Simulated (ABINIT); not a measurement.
## SnSe2 (P-3m1): changed settings of a GW run in ABINIT

What do changed inputs do to GW on SnSe2 (P-3m1)?

Main program and level: ABINIT 10.8.3; PBE and many-body steps on it, plane waves.

## 1. Starting point

It takes space group P-3m1 (No. 164, trigonal). The conventional cell has a = 3.811 Å, b = 3.811 Å, c = 6.136 Å, α = 90.00°, β = 90.00°, γ = 120.00°. Nearest to Sn lie 6 Se at 2.68 Å. Se has 3 Sn at 2.68 Å nearest. Farther neighbours and most contacts between anions are not listed.

Coordinates:

```cif
data_structure
_symmetry_space_group_name_H-M 'P-3m1'
_symmetry_Int_Tables_number 164
_cell_length_a 3.8110
_cell_length_b 3.8110
_cell_length_c 6.1360
_cell_angle_alpha 90.000
_cell_angle_beta 90.000
_cell_angle_gamma 120.000
_cell_volume 77.18
loop_
_atom_site_label
_atom_site_type_symbol
_atom_site_symmetry_multiplicity
_atom_site_Wyckoff_symbol
_atom_site_fract_x
_atom_site_fract_y
_atom_site_fract_z
_atom_site_occupancy
Sn1 Sn 1 a 0.00000 0.00000 0.00000 1
Se1 Se 2 d 0.33333 0.66667 0.24900 1
```

The cell and positions come from the Crystallography Open Database and are kept as given unless a step says otherwise.

## 2. Screening, 3×3×2 mesh, 253 bands, screening to 190.5 eV

This step: ABINIT 10.8.3; RPA screening on PBE, plane waves, norm-conserving pseudopotentials.

The RPA dielectric matrix is built and inverted for each q.

run.abi reads:

```
acell 3*1.0 Angstrom
rprim 
  3.810999999987 0.000000000003 0.000000000000
  -1.905499999996 3.300422813810 0.000000000000
  0.000000000000 0.000000000000 6.136000000000
ntypat 2
znucl 50 34
natom 3
typat 1 2 2
xred 
  0.000000000000 0.000000000000 0.000000000000
  0.333333333333 0.666666666667 0.249000000000
  0.666666666667 0.333333333333 0.751000000000
pp_dirpath "pseudos"
pseudos "Sn.upf, Se.upf"
ecut 39
ngkpt 3 3 2
nshiftk 1
shiftk 0 0 0
kptopt 1
chksymbreak 0
istwfk *1
occopt 1
irdwfk 1
optdriver 3
nband 253
ecuteps 7
inclvkb 2
awtr 1
symchi 1
indata_prefix "in"
outdata_prefix "out"
tmpdata_prefix "tmp"
```

The run is started by

```console
$ OMP_NUM_THREADS=1 mpirun -n 8 abinit run.abi > log
```

The program printed:

```text
.Version 10.8.3 of ABINIT. v10.8.2 released Aug 2026.

 Symmetries : space group P-3 m 1 (#164); Bravais hP (primitive hexag.)
[... echo of the input left out ...]
== DATASET  1 ==================================================================
-   mpi_nproc: 8, omp_nthreads: 1 (-1 if OMP is not activated)

--- !DatasetInfo
iteration_state: {dtset: 1, }
dimensions: {natom: 3, nkpt: 6, mband: 253, nsppol: 1, nspinor: 1, nspden: 1, mpw: 6092, }
cutoff_energies: {ecut:  39.0, pawecutdg:  -1.0, }
electrons: {nelect:   4.60000000E+01, charge:   0.00000000E+00, occopt:   1.00000000E+00, tsmear:   1.00000000E-02, }

 SCREENING: Calculation of the susceptibility and dielectric matrices

 Based on a program developped by R.W. Godby, V. Olevano, G. Onida, and L. Reining.
 Incorporated in ABINIT by V. Olevano, G.-M. Rignanese, and M. Torrent.
.Using double precision arithmetic ; gwpc =  8

[... cell and pseudopotentials left out ...]
--------------------------------------------------------------------------------

 ==== K-mesh for the wavefunctions ====
 Number of points in the irreducible wedge :     6
[... list of points left out ...]
 Together with 12 symmetry operations and time-reversal symmetry
 yields    18 points in the full Brillouin Zone.

 ==== Q-mesh for the screening function ====
 Number of points in the irreducible wedge :     6
[... list of points left out ...]
 Together with 12 symmetry operations and time-reversal symmetry
 yields    18 points in the full Brillouin Zone.

 setmesh: FFT mesh size selected  =    25x   25x   48
          total number of points  =        30000

 vcoul_init : cutoff-mode = AUXILIARY_FUNCTION
 q-points for optical limit:   1
     1)      0.000010    0.000020    0.000030

- screening: taking advantage of time-reversal symmetry
- Maximum band index for partially occupied states nbvw = 23
- Remaining bands to be divided among processors   nbcw = 230
- Number of bands treated by each node ~28

 Number of electrons calculated from density =   46.0000; Expected =   46.0000
 average of density, n =  0.088322
 r_s =    1.3930
 omega_plasma =   28.6675 [eV]

 calculating chi0 at frequencies [eV] :
  1    0.000000E+00    0.000000E+00
  2    0.000000E+00    2.866746E+01

--------------------------------------------------------------------------------
  q-point number  1        q = ( 0.000000, 0.000000, 0.000000) [r.l.u.]
--------------------------------------------------------------------------------
[... chi0 elements left out ...]
 For q-point:  0.000010 0.000020 0.000030
  dielectric constant =  20.2267
  dielectric constant without local fields =  23.0342

  Average fulfillment of the sum rule on Im[epsilon] for q-point    1 :     90.72  [%]
[... wings left out ...]
  q-point number  2        q = ( 0.333333, 0.000000, 0.000000) [r.l.u.]
--------------------------------------------------------------------------------
[... chi0 elements left out ...]
  Average fulfillment of the sum rule on Im[epsilon] for q-point    2 :     97.86  [%]

 [... 4 further q-points ...]
```

Elapsed: 75 s, on 8 MPI ranks of Intel Xeon Platinum 8259CL at 2.50GHz (Skylake/Cascade Lake), shared host; peak memory 2.2 GiB; 9.9 min of CPU time.

Numbers from this step:

* ε∞ with local fields, on this mesh, along the program's q direction: 20.23
* the same without local fields: 23.03
* plasma frequency: 28.67 eV
* plane waves in the screening matrix: 463

Local fields lower ε∞ by 12 %. On a Γ-centred mesh this coarse the value itself is usually too large, while a short band sum pulls it down.

## 3. Base

The self-energy is evaluated for the states that the input lists, and the levels follow from it, in one-shot runs by the linearised quasiparticle equation.

This step: G0W0 on PBE, plane waves, norm-conserving pseudopotentials.

Edit run.abi of step 2 so:

```diff
@@ -24,8 +24,15 @@
 irdwfk 1
-optdriver 3
+optdriver 4
 nband 253
+gwcalctyp 0
+ecutsigx 39
+symsigma 1
+nkptgw 1
+kptgw 
+  0.0000000000 0.0000000000 0.0000000000
+bdgw 
+  21 25
 ecuteps 7
-inclvkb 2
-awtr 1
-symchi 1
+irdscr 1
+ppmodel 1
 indata_prefix "in"
```

The program printed:

```text
.Version 10.8.3 of ABINIT. v10.8.2 released Aug 2026.

 Symmetries : space group P-3 m 1 (#164); Bravais hP (primitive hexag.)
[... echo of the input left out ...]
== DATASET  1 ==================================================================
-   mpi_nproc: 8, omp_nthreads: 1 (-1 if OMP is not activated)

--- !DatasetInfo
iteration_state: {dtset: 1, }
dimensions: {natom: 3, nkpt: 6, mband: 253, nsppol: 1, nspinor: 1, nspden: 1, mpw: 6092, }
cutoff_energies: {ecut:  39.0, pawecutdg:  -1.0, }
electrons: {nelect:   4.60000000E+01, charge:   0.00000000E+00, occopt:   1.00000000E+00, tsmear:   1.00000000E-02, }

 SIGMA: Calculation of the GW corrections

 Based on a program developped by R.W. Godby, V. Olevano, G. Onida, and L. Reining.
 Incorporated in ABINIT by V. Olevano, G.-M. Rignanese, and M. Torrent.
.Using double precision arithmetic ; gwpc =  8

[... cell and pseudopotentials left out ...]
--------------------------------------------------------------------------------

 ==== K-mesh for the wavefunctions ====
 Number of points in the irreducible wedge :     6
[... list of points left out ...]
 Together with 12 symmetry operations and time-reversal symmetry
 yields    18 points in the full Brillouin Zone.

 ==== Q-mesh for screening function ====
 Number of points in the irreducible wedge :     6
[... list of points left out ...]
 Together with 12 symmetry operations and time-reversal symmetry
 yields    18 points in the full Brillouin Zone.

 vcoul_init : cutoff-mode = AUXILIARY_FUNCTION
 q-points for optical limit:   1
     1)      0.000010    0.000020    0.000030
 setmesh: FFT mesh size selected  =    36x   36x   72
          total number of points  =        93312

 Number of electrons calculated from density =   46.0000; Expected =   46.0000
 average of density, n =  0.088322
 r_s =    1.3930
 omega_plasma =   28.6675 [eV]

 === KS Band Gaps ===
  >>>> For spin  1
   Minimum direct gap =   1.0626 [eV], located at k-point      :   0.0000  0.0000  0.0000
   Fundamental gap    =   1.0626 [eV], Top of valence bands at :   0.0000  0.0000  0.0000
                                       Bottom of conduction at :   0.0000  0.0000  0.0000
 SIGMA fundamental parameters:
 PLASMON POLE MODEL  1
 number of plane-waves for SigmaX                 5979
 number of plane-waves for SigmaC and W            463
 number of plane-waves for wavefunctions          5979
 number of bands                                   253
 number of independent spin polarizations            1
 number of spinorial components                      1
 number of k-points in IBZ                           6
 number of q-points in IBZ                           6
 number of symmetry operations                      12
 number of k-points in BZ                           18
 number of q-points in BZ                           18
 number of frequencies for dSigma/dE                 9
 frequency step for dSigma/dE [eV]                0.25
 number of omega for Sigma on real axis              0
 max omega for Sigma on real axis  [eV]           0.00
 zcut for avoiding poles [eV]                     0.10

 EPSILON^-1 parameters (SCR file):
 dimension of the eps^-1 matrix on file            463
 dimension of the eps^-1 matrix used               463
 number of plane-waves for wavefunctions          5979
 number of bands                                   253
 number of q-points in IBZ                           6
 number of frequencies                               2
 number of real frequencies                          1
 number of imag frequencies                          1

 matrix elements of self-energy operator (all in [eV])

 Perturbative Calculation

--- !SelfEnergy_ee
iteration_state: {dtset: 1, }
kpoint     : [   0.000,    0.000,    0.000, ]
spin       : 1
KS_gap     :    1.063
QP_gap     :    1.881
Delta_QP_KS:    0.818
data: !SigmaeeData |
     Band     E0 <VxcDFT>   SigX SigC(E0)      Z dSigC/dE  Sig(E)    E-E0       E
       21   3.393 -13.952 -17.164   1.989   0.784  -0.275 -14.911  -0.959   2.434
       22   3.393 -13.952 -17.164   1.989   0.784  -0.275 -14.911  -0.959   2.434
       23   3.798 -14.046 -17.403   1.910   0.787  -0.271 -15.185  -1.138   2.660
       24   4.861 -13.167 -10.116  -3.450   0.803  -0.245 -13.487  -0.320   4.541
       25   6.747 -11.004  -7.092  -4.135   0.809  -0.237 -11.184  -0.181   6.566

== END DATASET(S) ==============================================================
================================================================================

 -outvars: echo values of variables after computation  --------
           etotal      0.0000000000E+00
            nband         253
             nkpt           6
          spgroup         164
 [... the other variables as echoed above ...]

 Calculation completed.
```

It took 16 s on 8 MPI ranks; peak memory 2.2 GiB.

This step gave:

- G0W0 gap on the points computed: 1.881 eV
- starting gap on the mesh: 1.063 eV
- k of the valence top: 0, 0, 0
- k of the conduction bottom: 0, 0, 0
- Z at the valence top: 0.787
- Z at the conduction bottom: 0.803
- least direct G0W0 gap on the computed points: 1.881 eV

The gap on the mesh goes from 1.06 eV to 1.88 eV, a correction of +0.82 eV.

## 4. Coulomb singularity

Edit run.abi of step 3 so:

```diff
@@ -37,2 +37,3 @@
 ppmodel 1
+gw_icutcoul 0
 indata_prefix "in"
```

The program printed:

```text
.Version 10.8.3 of ABINIT. v10.8.2 released Aug 2026.

 Symmetries : space group P-3 m 1 (#164); Bravais hP (primitive hexag.)
[... echo of the input left out ...]
== DATASET  1 ==================================================================
-   mpi_nproc: 8, omp_nthreads: 1 (-1 if OMP is not activated)

--- !DatasetInfo
iteration_state: {dtset: 1, }
dimensions: {natom: 3, nkpt: 6, mband: 253, nsppol: 1, nspinor: 1, nspden: 1, mpw: 6092, }
cutoff_energies: {ecut:  39.0, pawecutdg:  -1.0, }
electrons: {nelect:   4.60000000E+01, charge:   0.00000000E+00, occopt:   1.00000000E+00, tsmear:   1.00000000E-02, }

 SIGMA: Calculation of the GW corrections

 Based on a program developped by R.W. Godby, V. Olevano, G. Onida, and L. Reining.
 Incorporated in ABINIT by V. Olevano, G.-M. Rignanese, and M. Torrent.
.Using double precision arithmetic ; gwpc =  8

[... cell and pseudopotentials left out ...]
--------------------------------------------------------------------------------

 ==== K-mesh for the wavefunctions ====
 Number of points in the irreducible wedge :     6
[... list of points left out ...]
 Together with 12 symmetry operations and time-reversal symmetry
 yields    18 points in the full Brillouin Zone.

 ==== Q-mesh for screening function ====
 Number of points in the irreducible wedge :     6
[... list of points left out ...]
 Together with 12 symmetry operations and time-reversal symmetry
 yields    18 points in the full Brillouin Zone.

 === Spherical cutoff ===

  Cutoff radius .........    13.0805 [Bohr]
  Volume of the sphere ..    9374.82 [Bohr^3]
 q-points for optical limit:   1
     1)      0.000010    0.000020    0.000030
 setmesh: FFT mesh size selected  =    36x   36x   72
          total number of points  =        93312

[...]
number of q-points in IBZ                           6
 number of symmetry operations                      12
 number of k-points in BZ                           18
 number of q-points in BZ                           18
 number of frequencies for dSigma/dE                 9
 frequency step for dSigma/dE [eV]                0.25
 number of omega for Sigma on real axis              0
 max omega for Sigma on real axis  [eV]           0.00
 zcut for avoiding poles [eV]                     0.10

 EPSILON^-1 parameters (SCR file):
 dimension of the eps^-1 matrix on file            463
 dimension of the eps^-1 matrix used               463
 number of plane-waves for wavefunctions          5979
 number of bands                                   253
 number of q-points in IBZ                           6
 number of frequencies                               2
 number of real frequencies                          1
 number of imag frequencies                          1

 matrix elements of self-energy operator (all in [eV])

 Perturbative Calculation

--- !SelfEnergy_ee
iteration_state: {dtset: 1, }
kpoint     : [   0.000,    0.000,    0.000, ]
spin       : 1
KS_gap     :    1.063
QP_gap     :    1.923
Delta_QP_KS:    0.860
data: !SigmaeeData |
     Band     E0 <VxcDFT>   SigX SigC(E0)      Z dSigC/dE  Sig(E)    E-E0       E
       21   3.393 -13.952 -17.556   2.164   0.785  -0.274 -15.083  -1.131   2.262
       22   3.393 -13.952 -17.556   2.164   0.785  -0.274 -15.083  -1.131   2.262
       23   3.798 -14.046 -17.522   1.852   0.789  -0.267 -15.328  -1.281   2.517
       24   4.861 -13.167 -10.159  -3.533   0.802  -0.247 -13.588  -0.421   4.440
       25   6.747 -11.004  -7.063  -4.303   0.805  -0.242 -11.295  -0.292   6.455

== END DATASET(S) ==============================================================
================================================================================

 -outvars: echo values of variables after computation  --------
           etotal      0.0000000000E+00
            nband         253
             nkpt           6
          spgroup         164
 [... the other variables as echoed above ...]

 Calculation completed.
```

Run time: 16 s. Hardware: 8 MPI ranks; peak memory 2.2 GiB; 2.1 min of CPU time.

This step gave:

```yaml
g0w0_gap_on_the_points_computed: 1.923 eV
starting_gap_on_the_mesh: 1.063 eV
k_of_the_valence_top: 0, 0, 0
k_of_the_conduction_bottom: 0, 0, 0
z_at_the_valence_top: 0.789
z_at_the_conduction_bottom: 0.802
least_direct_g0w0_gap_on_the_computed_points: 1.923 eV
```

Against G0W0 in ABINIT (3×3×2 mesh, 253 bands, screening to 190.5 eV, Godby-Needs plasmon pole), the gap moves by +0.042 eV.

## 5. Side by side

Times are wall times on 8 MPI ranks of Intel Xeon Platinum 8259CL at 2.50GHz (Skylake/Cascade Lake), shared host, good to a factor of about two. A run's time includes the screening step that it read.

| run | mesh | bands | screening cutoff (eV) | DFT gap (eV) | gap on the mesh (eV) | direct (eV) | ε∞ used | time |
| --- | --- | --- | --- | --- | --- | --- | --- | --- |
| base | 3×3×2 | 253 | 190.5 | 1.063 | 1.881 | 1.881 | 20.23 | 91 s |
| Coulomb singularity | 3×3×2 | 253 | 190.5 | 1.063 | 1.923 | 1.923 | 20.23 | 91 s |

## 6. Summary of results

| Quantity | Value |
| --- | --- |
| base | 1.881 eV |
| Coulomb singularity | 1.923 eV |
| known limits | not at the basis limit; exchange with frozen shells missing; no spin-orbit coupling; coarse k mesh |

**Reading.** Coulomb singularity: +0.042 eV against base (keys changed: gw_icutcoul). Bands and cutoff are finite, so the gap is not at the basis limit. The miss can reach some tenths of an eV and take either sign; the mesh is an error of its own. In the G0W0 runs levels were corrected at 1 k point alone, so a gap called «on the mesh» is the least over those, and an edge elsewhere would be missed. The 3×3×2 mesh is coarse for this cell, which bears on the long-range parts of exchange and screening. The norm-conserving file of at least one element keeps a d shell over frozen s and p shells of the same row. Exchange with those shells is missing from the self-energy, an error of 0.3 to 0.9 eV in cases checked, whose sign depends on which edge lies on those atoms. The many-body steps are scalar-relativistic: spin-orbit coupling is not in them.

[Paths, hosts, dates, memory and timing lines, banners, echoed tables and standing remarks are left out of the program output.]

[Logs are printed without paths, hosts, clocks, repeated set-up lines and the standing remarks that a program may print on its own settings, such as how far it seeks lower states.]

[Runs of the session that timed out or met a known fault of the program may be left out.]

[Hosts, paths, dates, database ids (printed as entryN), source tags and the programs' standing remarks are cut or masked in the printed files.]

[G0W0 gaps are taken among the corrected bands and points alone; a level outside them can change the order at an edge.]

[Where the unnamed code stands beside ABINIT at settings called matched, ABINIT's density can come from a denser mesh and the files from another edition; pairs whose starting gaps differed by over 0.03 eV were left out, so agreement reads better than it is.]
